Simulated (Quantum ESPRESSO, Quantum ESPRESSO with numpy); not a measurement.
# Carriers in Si, part 2 of 2

How do electrons and holes move in Si? Find the band edges, their curvature and the transport coefficients against doping.

Quantum ESPRESSO 7.5; DFT PBEsol, scalar-relativistic, plane waves, GBRV ultrasoft pseudopotentials.

So far. Step 6 (Bands along a path): The path shows an indirect gap of 0.47 eV (valence top at Γ, conduction bottom between Γ and X). The least direct gap is 2.52 eV. Step 9 (Effective masses): The refined gap is 0.466 eV, 11 meV under the value on the ground-state mesh, which misses an extremum. The valence top is threefold here, which spin–orbit coupling would split.

## Step 10: Boltzmann transport at constant relaxation time

The bands are interpolated by star functions and summed on a fine mesh. With rigid bands and one relaxation time τ, the Seebeck coefficient is free of τ and the conductivities scale with it.

This step: DFT PBEsol, scalar-relativistic, plane waves, GBRV ultrasoft pseudopotentials (Quantum ESPRESSO with numpy post-processing).

This step gave:

* hole density-of-states mass at 300 K: 0.96 m_e, all valleys
* electron density-of-states mass at 300 K: 1.07 m_e, all valleys; rough where light
* gap used: 0.4655 eV

Rigid bands, constant relaxation time; rows that the mesh does not resolve are left out; x, y and z agree. Transport, by row, the first 40 of 48 rows:

| T (K) | doping (cm^-3, + holes) | mu - E_VBM (eV) | S x (uV/K) | sigma/tau x (1/(Ω m s)) | kappa_e/tau x (W/(m K s)) | S² sigma/tau x (W/(m K² s)) | R_H, B along z (cm³/C) | Lorenz number (1e-8 V²/K²) | conductivity mass (m_e) | minority/majority carriers | mean S with tau ~ 1/DOS (uV/K) |
| --- | --- | --- | --- | --- | --- | --- | --- | --- | --- | --- | --- |
| 300 | -1.00e21 | 0.7295 | -46.9 | 8.15e19 | 5.73e14 | 1.79e11 | -0.00382 | 2.35 | 0.346 | 1.30e-14 | -30.9 |
| 300 | -3.00e20 | 0.599 | -80.6 | 2.69e19 | 1.90e14 | 1.74e11 | -0.0156 | 2.35 | 0.315 | 6.80e-12 | -36.1 |
| 300 | -1.00e20 | 0.5258 | -135.1 | 9.63e18 | 6.03e13 | 1.76e11 | -0.0521 | 2.09 | 0.293 | 3.50e-10 | -93.1 |
| 300 | -3.00e19 | 0.4758 | -224.2 | 2.96e18 | 1.68e13 | 1.49e11 | -0.178 | 1.89 | 0.286 | 8.00e-9 | -184 |
| 300 | -1.00e19 | 0.4419 | -315 | 9.90e17 | 5.42e12 | 9.83e10 | -0.536 | 1.82 | 0.285 | 8.90e-8 | -274.8 |
| 300 | -3.00e18 | 0.4089 | -417.5 | 2.98e17 | 1.61e12 | 5.19e10 | -1.79 | 1.8 | 0.284 | 1.10e-6 | -377.1 |
| 300 | -1.00e18 | 0.3799 | -511.8 | 9.92e16 | 5.34e11 | 2.60e10 | -5.36 | 1.79 | 0.284 | 9.80e-6 | -471.4 |
| 300 | -1.00e17 | 0.3202 | -708.1 | 9.94e15 | 6.47e10 | 4.99e9 | -53.4 | 2.17 | 0.284 | 9.90e-4 | -667.4 |
| 300 | 1.00e17 | 0.1412 | 722.5 | 9.30e15 | 6.99e10 | 4.86e9 | 62 | 2.51 | 0.303 | 9.90e-4 | 632.5 |
| 300 | 1.00e18 | 0.0814 | 526.6 | 9.30e16 | 5.78e11 | 2.58e10 | 6.21 | 2.07 | 0.303 | 9.80e-6 | 436.4 |
| 300 | 3.00e18 | 0.0523 | 432.8 | 2.80e17 | 1.73e12 | 5.25e10 | 2.06 | 2.06 | 0.302 | 1.10e-6 | 343.2 |
| 300 | 1.00e19 | 0.0189 | 331.8 | 9.44e17 | 5.73e12 | 1.04e11 | 0.611 | 2.02 | 0.299 | 8.70e-8 | 244.7 |
| 300 | 3.00e19 | -0.0153 | 243.8 | 2.89e18 | 1.68e13 | 1.72e11 | 0.198 | 1.94 | 0.292 | 7.70e-9 | 166.2 |
| 300 | 1.00e20 | -0.0622 | 152.9 | 9.80e18 | 5.43e13 | 2.29e11 | 0.0555 | 1.85 | 0.288 | 3.80e-10 | 109.6 |
| 300 | 3.00e20 | -0.1303 | 76 | 2.82e19 | 1.73e14 | 1.63e11 | 0.017 | 2.04 | 0.3 | 9.10e-12 | 60.8 |
| 300 | 1.00e21 | -0.2892 | 33.5 | 7.91e19 | 5.74e14 | 8.90e10 | 0.00461 | 2.42 | 0.356 | 5.80e-15 | 14.5 |
| 600 | -1.00e21 | 0.7203 | -88.2 | 8.10e19 | 1.09e15 | 6.30e11 | -0.00382 | 2.24 | 0.348 | 7.40e-8 | -55 |
| 600 | -3.00e20 | 0.5764 | -149.7 | 2.60e19 | 3.41e14 | 5.83e11 | -0.0148 | 2.18 | 0.325 | 4.00e-6 | -91.6 |
| 600 | -1.00e20 | 0.489 | -223.9 | 9.05e18 | 1.14e14 | 4.54e11 | -0.0478 | 2.1 | 0.311 | 6.50e-5 | -163.3 |
| 600 | -3.00e19 | 0.4148 | -318.7 | 2.77e18 | 3.59e13 | 2.81e11 | -0.163 | 2.16 | 0.306 | 9.10e-4 | -258.7 |
| 600 | -1.00e19 | 0.3548 | -401 | 9.41e17 | 1.86e13 | 1.51e11 | -0.477 | 3.3 | 0.302 | 0.0086 | -341.9 |
| 600 | -3.00e18 | 0.2954 | -412.1 | 3.29e17 | 2.53e13 | 5.59e10 | -1.17 | 12.8 | - | 0.084 | -359.6 |
| 600 | -1.00e18 | 0.2572 | -240.7 | 1.99e17 | 3.78e13 | 1.16e10 | -1 | 31.6 | - | 0.36 | -207.9 |
| 600 | -1.00e17 | 0.2338 | -25.2 | 1.77e17 | 4.20e13 | 1.13e8 | 0.00344 | 39.6 | - | 0.9 | -16 |
| 600 | 1.00e17 | 0.2283 | 30.3 | 1.77e17 | 4.20e13 | 1.63e8 | 0.291 | 39.5 | - | 0.9 | 33.2 |
| 600 | 1.00e18 | 0.2049 | 245 | 2.00e17 | 3.76e13 | 1.20e10 | 1.26 | 31.3 | - | 0.36 | 222.2 |
| 600 | 3.00e18 | 0.1667 | 414.7 | 3.31e17 | 2.47e13 | 5.69e10 | 1.31 | 12.5 | - | 0.084 | 367.3 |
| 600 | 1.00e19 | 0.1074 | 402.4 | 9.48e17 | 1.68e13 | 1.54e11 | 0.526 | 2.95 | 0.3 | 0.0086 | 347.4 |
| 600 | 3.00e19 | 0.0476 | 318.9 | 2.80e18 | 3.04e13 | 2.85e11 | 0.179 | 1.81 | 0.302 | 9.10e-4 | 266.7 |
| 600 | 1.00e20 | -0.0262 | 219.5 | 9.25e18 | 9.58e13 | 4.46e11 | 0.0526 | 1.73 | 0.305 | 6.60e-5 | 177.4 |
| 600 | 3.00e20 | -0.1147 | 134 | 2.67e19 | 3.04e14 | 4.80e11 | 0.0167 | 1.89 | 0.316 | 4.00e-6 | 102.5 |
| 600 | 1.00e21 | -0.2806 | 68.1 | 7.84e19 | 1.07e15 | 3.64e11 | 0.00464 | 2.27 | 0.359 | 4.80e-8 | 36.6 |
| 900 | -1.00e21 | 0.7035 | -123.6 | 8.04e19 | 1.56e15 | 1.23e12 | -0.00377 | 2.15 | 0.35 | 1.90e-5 | -81 |
| 900 | -3.00e20 | 0.541 | -199.8 | 2.53e19 | 4.89e14 | 1.01e12 | -0.014 | 2.14 | 0.334 | 5.20e-4 | -138.4 |
| 900 | -1.00e20 | 0.433 | -276.9 | 8.76e18 | 2.09e14 | 6.71e11 | -0.0432 | 2.66 | 0.324 | 0.0062 | -210.8 |
| 900 | -3.00e19 | 0.3361 | -314.5 | 3.00e18 | 2.07e14 | 2.97e11 | -0.113 | 7.67 | - | 0.068 | -249.6 |
| 900 | -1.00e19 | 0.2739 | -202.5 | 1.73e18 | 3.01e14 | 7.10e10 | -0.107 | 19.3 | - | 0.33 | -151 |
| 900 | -3.00e18 | 0.2436 | -73.8 | 1.52e18 | 3.35e14 | 8.29e9 | -0.0276 | 24.5 | - | 0.7 | -39.4 |
| 900 | -1.00e18 | 0.2345 | -28.4 | 1.50e18 | 3.39e14 | 1.21e9 | 0.00479 | 25.1 | - | 0.89 | -0.7 |
| 900 | -1.00e17 | 0.2303 | -7.5 | 1.50e18 | 3.39e14 | 83600000 | 0.0198 | 25.1 | - | 0.99 | 17 |

Mean of the diagonal. Table of Seebeck coefficient by p-type doping:

| p-type doping (cm^-3) | 300 K (μV/K) | 600 K (μV/K) | 900 K (μV/K) |
| --- | --- | --- | --- |
| 1.0e17 | 722 | 30.3 | -2.8 |
| 1.0e18 | 527 | 245 | 18.1 |
| 3.0e18 | 433 | 415 | 63.4 |
| 1.0e19 | 332 | 402 | 191 |
| 3.0e19 | 244 | 319 | 300 |
| 1.0e20 | 153 | 220 | 259 |
| 3.0e20 | 76 | 134 | 177 |
| 1.0e21 | 33.5 | 68.1 | 99.8 |

The density of states by energy, zero at the valence-band maximum; read off at these points:

| energy (eV) | density of states (states/eV/cell) |
| --- | --- |
| -1.50 | 1.30 |
| -1.40 | 1.22 |
| -1.32 | 1.21 |
| -1.30 | 1.06 |
| -1.24 | 1.17 |
| -1.20 | 1.09 |
| -1.10 | 0.798 |
| -1.00 | 0.649 |
| -0.90 | 0.603 |
| -0.80 | 0.479 |
| -0.70 | 0.461 |
| -0.60 | 0.393 |
| -0.50 | 0.316 |
| -0.40 | 0.275 |
| -0.30 | 0.194 |
| -0.20 | 0.173 |
| -0.10 | 0.137 |
| 0.00 | 0.009 |
| 0.10 | 0 |
| 0.20 | 0 |
| 0.30 | 0 |
| 0.40 | 0 |
| 0.50 | 0.06 |
| 0.60 | 0.156 |
| 0.70 | 0.299 |
| 0.80 | 0.307 |
| 0.90 | 0.396 |
| 1.00 | 0.44 |
| 1.10 | 0.498 |
| 1.20 | 0.491 |
| 1.30 | 0.585 |
| 1.40 | 0.623 |
| 1.50 | 0.758 |
| 1.60 | 0.827 |
| 1.70 | 0.959 |
| 1.80 | 0.986 |
| 1.84 | 1.17 |
| 1.90 | 1.09 |
| 1.94 | 1.17 |

The hot, lightly doped rows show conduction by both carriers. Its onset is set by the gap, which a semilocal level does not get right.

Settings: bands on 18×18×18 points, 1247 star functions (5 a point), sums on 108×108×108; no shift of the gap.

The thermal density-of-states mass of electrons, 1.1 mₑ, agrees with 1.1 mₑ from the curvature and the valley count.

## Step 11: Summary of results

| Item | Value |
| --- | --- |
| gap | 0.466 eV, indirect |
| valence-band maximum | Γ |
| conduction-band minimum | Γ–X at 0.84 |
| electron masses (mₑ) | 0.189, 0.189, 0.941 |
| electron valleys | 6 |
| hole masses along [100], from the top branch down (mₑ) | 0.26, 0.26, 0.166 |
| hole masses along [111], from the top branch down (mₑ) | 0.656, 0.656, 0.0936 |
| Seebeck coefficient at 300 K, n-type 1e19 cm⁻³ (x, y, z) | -315, -315, -315 µV/K |
| Seebeck coefficient at 300 K, p-type 1e19 cm⁻³ (x, y, z) | 332, 332, 332 µV/K |

What this shows: Si has an indirect gap of 0.47 eV at this level, from Γ to Γ–X at 0.84, with conductivity masses of 0.26 mₑ (from the curvature) for electrons and 0.30 mₑ (thermal average) for holes. The conduction valley is strongly anisotropic: its heaviest mass is 5.0 times its lightest. The valence top is 3-fold degenerate, so holes have several branches whose masses depend on direction. At 1e20 cm⁻³ and 300 K the power factor over τ is larger for holes, by a factor of 1.3; equal relaxation times are assumed, which favours heavy bands. At low doping and high temperature, carriers excited across this gap cut the Seebeck coefficient and raise the Lorenz number. Between 1e17 and 1e18 cm⁻³ the Seebeck coefficient of holes falls by 196 µV/K, the (k/e) ln 10 = 198 µV/K a decade of a non-degenerate gas. Semilocal functionals usually give gaps that are too small, and light masses that are too light along with them. Without spin–orbit coupling the valence top is threefold; the coupling would split off one band and change the heavy-hole masses.

Computed beside measured:

| quantity | measured | PBEsol GBRV ultrasoft, Quantum ESPRESSO |
| --- | --- | --- |
| band gap (least gap) (eV) | 1.12 | 0.47 (-0.65 eV) |

Measured values from pmc:6179974 (2018).

How well it matches: The band gap is off by -0.65 eV: a clear miss. Local and semilocal functionals usually give gaps below the measured ones. An optical gap can lie under the band gap by the exciton's binding. Zero-point and thermal motion shift the measured gap.

Measured cost of this study's runs, whether or not they are used above (Quantum ESPRESSO's pw.x, PBEsol, Si, 2 atoms, cutoff 40 Ry), all on 4 MPI ranks of Arm Neoverse V1, shared host:

| run | k-mesh | dense mesh | runs | wall time |
| --- | --- | --- | --- | --- |
| SCF | 6×6×6 | – | 1 | 1.6 s |
| cell relaxation | 10×10×10 | – | 1 | 6.8 s |
| SCF | 10×10×10 | – | 1 | 2.6 s |
| states at fixed density | 18×18×18 | 18×18×18 | 1 | 8.4 s |
| bands at fixed density | – | – | 4 | 1.6 to 7.5 s each |

Each time is that of one step. Some steps read the files of earlier runs, which need not all be listed here.

[Hosts, paths, dates, database ids (printed as entryN), source tags and the programs' standing remarks are cut or masked in the printed files.]
